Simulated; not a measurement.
# A convergence test on SrZrS3 (Pnma): k mesh of the hybrid

How far can the k mesh of the hybrid be lowered for the gap of SrZrS3 (Pnma)?

Calculated with the unnamed code; DFT, HSE06, plane waves, PAW.

## (1) The structure

It takes space group Pnma (No. 62, orthorhombic). Conventional cell: a = 7.103 Å, b = 9.758 Å, c = 6.731 Å, α = 90.00°, β = 90.00°, γ = 90.00°. Nearest to Sr lie 8 S at 2.96 to 3.38 Å. Nearest to Zr lie 6 S at 2.53 to 2.56 Å. S has 2 Zr at 2.53 Å and 2 Sr at 2.96 to 2.97 Å nearest. Nearest to S lie 2 Zr at 2.54 to 2.56 Å and 3 Sr at 3.00 to 3.38 Å. Farther neighbours and most contacts between anions are not listed.

Geometry: measured lattice cell, ions relaxed with LDA; the structure entry is the Materials Project's. The runs that relaxed it are not among those shown. The default PAW set here is soft_2. Its files were made with PBE.

## (2) k mesh of the hybrid: 2×2×2

The input, input.yaml:

```yaml
crystal:
  lattice:
    - [7.103, 0.0, 0.0]
    - [0.0, 9.758, 0.0]
    - [0.0, 0.0, 6.731]
  atoms:
    - { symbol: Sr, position: [0.0807734878, 0.25, 0.4749540424] }
    - { symbol: Sr, position: [0.4192265122, 0.75, 0.9749540424] }
    - { symbol: Sr, position: [0.5807734878, 0.25, 0.0250459576] }
    - { symbol: Sr, position: [0.9192265122, 0.75, 0.5250459576] }
    - { symbol: Zr, position: [0.0, 0.0, 0.0] }
    - { symbol: Zr, position: [0.5, 0.0, 0.5] }
    - { symbol: Zr, position: [0.5, 0.5, 0.5] }
    - { symbol: Zr, position: [0.0, 0.5, 0.0] }
    - { symbol: S, position: [0.5196191056, 0.75, 0.4027317532] }
    - { symbol: S, position: [0.9803808944, 0.25, 0.9027317532] }
    - { symbol: S, position: [0.0196191056, 0.75, 0.0972682468] }
    - { symbol: S, position: [0.4803808944, 0.25, 0.5972682468] }
    - { symbol: S, position: [0.3026785416, 0.0502321797, 0.1933251528] }
    - { symbol: S, position: [0.1973214584, 0.9497678203, 0.6933251528] }
    - { symbol: S, position: [0.8026785416, 0.4497678203, 0.3066748472] }
    - { symbol: S, position: [0.6973214584, 0.5502321797, 0.8066748472] }
    - { symbol: S, position: [0.3026785416, 0.4497678203, 0.1933251528] }
    - { symbol: S, position: [0.1973214584, 0.5502321797, 0.6933251528] }
    - { symbol: S, position: [0.8026785416, 0.0502321797, 0.3066748472] }
    - { symbol: S, position: [0.6973214584, 0.9497678203, 0.8066748472] }
kpoints:
  mp_grid: { grid: [2, 2, 2] }
  band_path:
    path:
      - [0.0, 0.0, 0.0]
      - [0.5, 0.0, 0.0]
      - [0.5, 0.5, 0.0]
      - [0.0, 0.5, 0.0]
      - [0.0, 0.0, 0.5]
      - [0.5, 0.0, 0.5]
      - [0.5, 0.5, 0.5]
      - [0.0, 0.5, 0.5]
    npoints: 1
hamiltonian:
  xc: hse06
scf:
  occupations: { method: fixed }
  n_extra_bands: 10
output:
  eigenvalues: true
```

Started as:

```bash
$ dft run input.yaml --threads 3 --pin off --max-ram 92160MiB --backend cuda --events-out ev --progress --plain --runs-dir out --devices 1 --max-vram 13GiB
```

Numbers of over 12 decimals in the logs are rounded to 6 here.

Output:

```text
scf.n_extra_bands = 10 over 80 filled bands (N_el = 160.0): the run solves 90 bands
GPUs: using 1 of 1 available (devices: 1).
Engine: dft, x86_64-unknown-linux-gnu
Pseudopotentials: kind: paw
Pseudopotential: Sr, paw, valence charge 10, recommended cutoff 420 eV (normal), Sr.paw
Pseudopotential: Zr, paw, valence charge 12, recommended cutoff 420 eV (normal), Zr.paw
Pseudopotential: S, paw, valence charge 6, recommended cutoff 420 eV (normal), S.paw
Functional definition: HSE06
  parameter a = 0.25
  parameter omega = 0.11/bohr
  exchange = pbe_x - a*pbe_x_sr(omega) + a*exact_x_sr(omega)
  correlation = pbe_c
davidson cushion auto → on  (no smearing: the cushion is to keep the highest requested band from converging to the state above it; pin scf.eigensolver.cushion to override)
device memory: the entry about to start is reckoned to put 5.0 GiB on a device that reports 55.5 GiB free (of which the cap on the GPU budget leaves the run 13.0 GiB)
GPU FFT provider: cuFFT
GPU libraries: cuBLAS 13.8.2, cuFFT 12.4.0, cuSOLVER 12.3.4
Crystal: 20 atoms, lattice volume = 466.533 Å³
Basis set: ecut = 420 eV, 9129 PW (Γ)
Bands: 90, of which v1, the nominal top of the filled ones, is band 80 counted from 1 (79 counted from 0)
Symmetry: 8 space group operations
Space group: Pnma (ITA 62), of the structure as read, at distance tolerance 7.8e-5 Å
k-points: 8
Non-local potential: Sr, projectors of the file, l = 0: 3, l = 1: 2, l = 2: 2
Non-local potential: Zr, projectors of the file, l = 0: 3, l = 1: 2, l = 2: 2, l = 3: 2
Non-local potential: S, projectors of the file, l = 0: 2, l = 1: 2, l = 2: 2
PAW form: soft (Blöchl's): semilocal exchange-correlation on the pseudo side does not see the compensation charge
PAW frozen core: Sr, regenerated for the run's functional, and the local potential with it (the file was generated under x = pbe(κ = 0.804, μ = 0.219515), c = pbe(β = 0.066725))
PAW frozen core: Zr, regenerated for the run's functional, and the local potential with it (the file was generated under x = pbe(κ = 0.804, μ = 0.219515), c = pbe(β = 0.066725))
PAW frozen core: S, regenerated for the run's functional, and the local potential with it (the file was generated under x = pbe(κ = 0.804, μ = 0.219515), c = pbe(β = 0.066725))
PAW one-centre angular grid: Sr, 110 points (default); XC on 64 Gauss nodes
PAW one-centre angular grid: Zr, 590 points (default); XC on 64 Gauss nodes
PAW one-centre angular grid: S, 110 points (default); XC on 64 Gauss nodes
Initial density: superposition of atomic densities (neutral atoms: chi_scale 0, normalization atom), corrected by the library's trained network
Initial wavefunctions: pseudopotential atomic-orbital guess
GPU buffer pool allocated for 155520 grid points (all kernels)
GPU transforms: local potential and band sums: pruned to the plane-wave sphere, on 48×72×45
Functional: x = pbe(κ = 0.804, μ = 0.219515), c = pbe(β = 0.066725), warm-up for x = pbe(κ = 0.804, μ = 0.219515) + 0.25 (exact − pbe) at short range (hse, ω = 0.207870 Å⁻¹), c = pbe(β = 0.066725); HSE06 as pw.x's `hse` composes it (authors' and Libxc's form: `xc: wpbeh`)
SCF iter   1: F=—  HF=-41772.963420 eV  |F-HF|=—  |Δ(HF+E_count)|=         —  Δρ=1.46e-3  dr2=6.84e-3  ethr=1.77e-3  ⟨swp⟩=7.0  Hψ=3369  notcnv=0
preconditioner: auto → none  [insulator: Δε(μ)=1.169 eV  Ē_g=8.972 eV  n_scr=98 (ndim 8)  ℏωp=18.8 eV  f_vac=0.002]
SCF iter   2: F=—  HF=-41772.974812 eV  |F-HF|=—  |Δ(HF+E_count)|=   1.14e-2  Δρ=7.87e-4  dr2=2.92e-3  ethr=4.27e-6  ⟨swp⟩=5.8  Hψ=2924  notcnv=0
SCF iter   3: F=—  HF=-41772.975075 eV  |F-HF|=—  |Δ(HF+E_count)|=   2.63e-4  Δρ=3.63e-4  dr2=7.08e-4  ethr=1.82e-6  ⟨swp⟩=3.4  Hψ=2033  notcnv=0
SCF iter   4: F=—  HF=-41772.975284 eV  |F-HF|=—  |Δ(HF+E_count)|=   2.10e-4  Δρ=1.35e-4  dr2=1.79e-4  ethr=4.42e-7  ⟨swp⟩=4.0  Hψ=2028  notcnv=0
[...]
SCF iter   4: F=—  HF=-41801.046747 eV  |F-HF|=—  |Δ(HF+E_count)|=   6.50e-2  Δρ=9.87e-4  dr2=8.86e-3  ethr=1.50e-7  ⟨swp⟩=5.9  Hψ=3348  notcnv=0
SCF iter   5: F=—  HF=-41801.044036 eV  |F-HF|=—  |Δ(HF+E_count)|=   2.71e-3  Δρ=1.55e-4  dr2=2.39e-4  ethr=1.50e-7  ⟨swp⟩=5.0  Hψ=2768  notcnv=0
SCF iter   6: F=—  HF=-41801.045822 eV  |F-HF|=—  |Δ(HF+E_count)|=   1.79e-3  Δρ=1.58e-4  dr2=1.98e-4  ethr=3.74e-8  ⟨swp⟩=5.0  Hψ=2675  notcnv=0
iter 7 solved again at ethr=4.77e-10 eV; its pass at ethr=3.74e-8 eV (dr2=7.64e-7 eV) is discarded
SCF iter   7: F=-41801.045762 eV  HF=-41801.045763 eV  |F-HF|=4.43e-7  |Δ(HF+E_count)|=   5.92e-5  Δρ=1.32e-5  dr2=4.50e-6  ethr=4.77e-10  ⟨swp⟩=3.2  Hψ=4048  notcnv=0
SCF 2 stopped early in 7 iterations: F = -41801.045762 eV  dr2 = 4.50e-6
  greatest PAW one-centre occupation: 0.993 electrons in one spin orbital (limit 2), on the Zr atom at site 7 (counted from 0), in its partial waves of l = 0
hybrid outer 1: dexx = +7.825e-2 eV, tail = 9.16e-5 eV
GPU FFT provider: cuFFT
GPU libraries: cuBLAS 13.8.2, cuFFT 12.4.0, cuSOLVER 12.3.4
GPU buffer pool allocated for 155520 grid points (all kernels)
GPU transforms: local potential and band sums: pruned to the plane-wave sphere, on 48×72×45
Exchange kernel: α = 0.2500, screened, ω = 0.2079 Å⁻¹, Wigner–Seitz truncation, v(0) = 1024.4123 eV·Å³, q-mesh 2×2×2, nearest image of the exchange supercell L = 13.46 Å, pair-density grid 36×48×36, without the augmentation charges, whose exchange is taken in its separable form by FFT convolution over the k-point mesh (sized by the pseudopotential files, 48×72×45 at the most), smooth part of the exact exchange by density-matrix convolution in up to 7.29 GiB of GPU memory as planned if the GPU has room (build and FFT work areas not counted)
Frozen-core exchange: fock
SCF iter   1: F=—  HF=-41801.045448 eV  |F-HF|=—  |Δ(HF+E_count)|=         —  Δρ=3.91e-5  dr2=1.08e-5  ethr=2.86e-7  ⟨swp⟩=4.0  Hψ=1753  notcnv=0
preconditioner: auto → none  [insulator: Δε(μ)=1.996 eV  Ē_g=10.469 eV  n_scr=98 (ndim 8)  ℏωp=18.8 eV  f_vac=0.002]
iter 2 solved again at ethr=2.00e-10 eV; its pass at ethr=5.56e-9 eV (dr2=3.19e-7 eV) is discarded
SCF iter   2: F=—  HF=-41801.045446 eV  |F-HF|=—  |Δ(HF+E_count)|=   2.13e-6  Δρ=1.35e-5  dr2=9.20e-7  ethr=2.00e-10  ⟨swp⟩=3.1  Hψ=3803  notcnv=0
SCF iter   3: F=—  HF=-41801.045450 eV  |F-HF|=—  |Δ(HF+E_count)|=   3.46e-6  Δρ=4.97e-6  dr2=1.86e-7  ethr=2.00e-10  ⟨swp⟩=6.8  Hψ=2436  notcnv=0  defer=10
SCF iter   4: F=-41801.045450 eV  HF=-41801.045450 eV  |F-HF|=4.95e-9  |Δ(HF+E_count)|=   4.54e-8  Δρ=9.97e-7  dr2=3.97e-8  ethr=9.08e-11  ⟨swp⟩=4.0  Hψ=1998  notcnv=0
SCF 3 converged in 4 iterations: F = -41801.045450 eV  dr2 = 3.97e-8
hybrid outer 2: dexx = +4.813e-6 eV, tail = 1.00e-7 eV, Δε = 1.50e-3 eV (about 5.67e-5 eV left of the loop's levels)
device memory: the entry about to start is reckoned to put 1.9 GiB on a device that reports 51.6 GiB free (of which the cap on the GPU budget leaves the run 13.0 GiB)
NSCF: frozen V_eff on 8 k-points
hybrid SCF converged: 2 outer / 11 inner (+5 warm-up), last move |dexx| = 4.81e-6 eV, tail = 1.00e-7 eV
Stability not checked: this state was not tested for a lower state beside it, because the functional holds exact exchange (a hybrid, or Hartree-Fock), whose exchange loop this test does not read (fock_operator; see scf.lower_state_search)
Free energy (F): -41801.045450 eV
Frozen-core exchange: fock
Harris-Foulkes:  -41801.045450 eV  (|F-HF|=4.95e-9)
Internal energy: -41801.045450 eV  (E = F + TS)
E sigma→0 (E₀):  -41801.045450 eV
Fermi energy:    6.640220 eV
--- Per-component energies (eV) ---
  E_band       = -1201.926633
  E_kinetic    = 3600.532069
  E_local      = -7332.979772  (includes V_loc(G=0)·N_el)
  E_nonlocal   = 1447.651824
  E_hartree    = 2166.745880
  E_xc         = -2018.697206
  E_vxc        = -1981.252376  (∫ρ·V_xc dr)
  E_exx        = -356.514991  (= α·E_x^exact, valence–valence)
  E_paw        = -29962.243226  (= ΣΔE_a)
  E_vpaw       = -556.339897  (= ΣTr[D̂ρ^β])
  E_aug_tail   = 0.000106  (compensation charges beyond the density's cutoff)
  E_ewald      = -9341.355494
  E_core_change = -4.184639  (= ΣΔE_core)
  E_smearing   = -0.000000  (= −TS)
  E_closure    = -0.000000  (closes the sum)
  Σ components = -41801.045450   (vs F -41801.045450, Δ=0.00e0)
--- Band table (eV; the first three rows and the last of 8) ---
  k-point 0: bands = [... 76 lower, 6.3635, 6.5859, 6.5945, 6.6402, 8.6355, 8.6435, 8.8054, 8.9596, ... 6 higher]
  k-point 1: bands = [... 76 lower, 5.9728, 5.9728, 6.2039, 6.2039, 9.6949, 9.6949, 9.7380, 9.7380, ... 6 higher]
  k-point 2: bands = [... 76 lower, 6.3100, 6.3100, 6.3790, 6.3790, 8.8347, 8.8347, 9.5355, 9.5355, ... 6 higher]
  k-point 7: bands = [... 76 lower, 6.1023, 6.1023, 6.1023, 6.1023, 9.6080, 9.6080, 9.6080, 9.6080, ... 6 higher]
```

Wall time 58 s (1 × NVIDIA H100 80GB HBM3 (shared by 6 runs) with 3 threads of AMD EPYC 7R13 (Zen 3), shared host); peak memory 1.8 GiB; 97 s of CPU time.

Numbers from this step:

| Quantity | Value |
| --- | --- |
| gap | 1.995 eV |
| valence top at | Γ |
| conduction bottom at | Γ |
| least direct gap | 1.995 eV |
| exact-exchange fraction | 0.25 |

The gap is direct, at Γ.

## (3) k mesh of the hybrid: 4×2×4

Edit input.yaml of step 2 so:

```diff
@@ -27,3 +27,3 @@
 kpoints:
-  mp_grid: { grid: [2, 2, 2] }
+  mp_grid: { grid: [4, 2, 4] }
   band_path:
@@ -46 +46,5 @@
   eigenvalues: true
+  write_density: true
+  write_potential: true
+  elf: true
+  volumetric_format: npy
```

Output:

```text
[...]
GPUs: using 1 of 1 available (devices: 1).
[...]
GPU FFT provider: cuFFT
GPU libraries: cuBLAS 13.8.2, cuFFT 12.4.0, cuSOLVER 12.3.4
Crystal: 20 atoms, lattice volume = 466.533 Å³
Basis set: ecut = 420 eV, 9129 PW (Γ)
Bands: 90, of which v1, the nominal top of the filled ones, is band 80 counted from 1 (79 counted from 0)
[... 1 set-up line as in the run before ...]
[...]
k-points: 18 of 32
[...]
E sigma→0 (E₀):  -41801.210854 eV
Fermi energy:    6.634932 eV
[...]
--- Band table (eV; the first three rows and the last of 18) ---
  k-point 0: bands = [... 76 lower, 6.3590, 6.5881, 6.5933, 6.6349, 8.6490, 8.6532, 8.8031, 8.9693, ... 6 higher]
  k-point 1: bands = [... 76 lower, 6.1558, 6.2281, 6.2939, 6.3639, 9.0235, 9.0399, 9.1449, 9.3228, ... 6 higher]
  k-point 2: bands = [... 76 lower, 5.9677, 5.9677, 6.1993, 6.1993, 9.7064, 9.7064, 9.7520, 9.7520, ... 6 higher]
  k-point 17: bands = [... 76 lower, 6.0972, 6.0972, 6.0972, 6.0972, 9.6234, 9.6234, 9.6234, 9.6234, ... 6 higher]
[key lines of the parts left out:]
Free energy (F): -41801.210854 eV
```

Elapsed: 2.5 min, on 1 × NVIDIA H100 80GB HBM3 (shared by 6 runs) with 3 threads; peak memory 2.9 GiB; 4.9 min of CPU time.

This step gave:

```yaml
gap: 2.014 eV
valence_top_at: Γ
conduction_bottom_at: Γ
least_direct_gap: 2.014 eV
```

The gap is 2.014 eV, +0.019 eV from the run before at this level.

## (4) The series

Differences are against the last row; a negative gap means that bands overlap, and a run with a band path holds that path's time. Times are wall times on 1 × NVIDIA H100 80GB HBM3 (shared by 6 runs) with 3 threads of AMD EPYC 7R13 (Zen 3), shared host, good to a factor of about two.

```csv
k mesh of the hybrid,gap (eV),direct gap (eV),gap error (eV),energy error (meV/atom),irreducible k,time
2×2×2,1.995,1.995,−0.019,+8.3,8,58 s
4×2×4,2.014,2.014,+0.000,+0.0,18,2.5 min
```

## (5) Outcome

```
2×2×2 : 1.995 eV
4×2×4 : 2.014 eV
```

In words: The gap holds to 0.02 eV from 2×2×2 on, the cheapest setting tried. At 2×2×2 the gap is off by −0.019 eV and the energy by +8 meV/atom. The gap is read over the mesh and added points near the edges, so meshes differ mainly through the density and, for a hybrid, the exchange operator.

[Paths, hosts, dates, memory and timing lines, banners, echoed tables and standing remarks are left out of the program output.]

[Logs are printed without paths, hosts, clocks, repeated set-up lines and the standing remarks that a program may print on its own settings, such as how far it seeks lower states.]

[Runs of the session that timed out or met a known fault of the program may be left out.]

[Cells called generated may have been cut or substituted from an entry of the Crystallography Open Database or the Materials Project.]

[Hosts, paths, dates, database ids (printed as entryN), source tags and the programs' standing remarks are cut or masked in the printed files.]
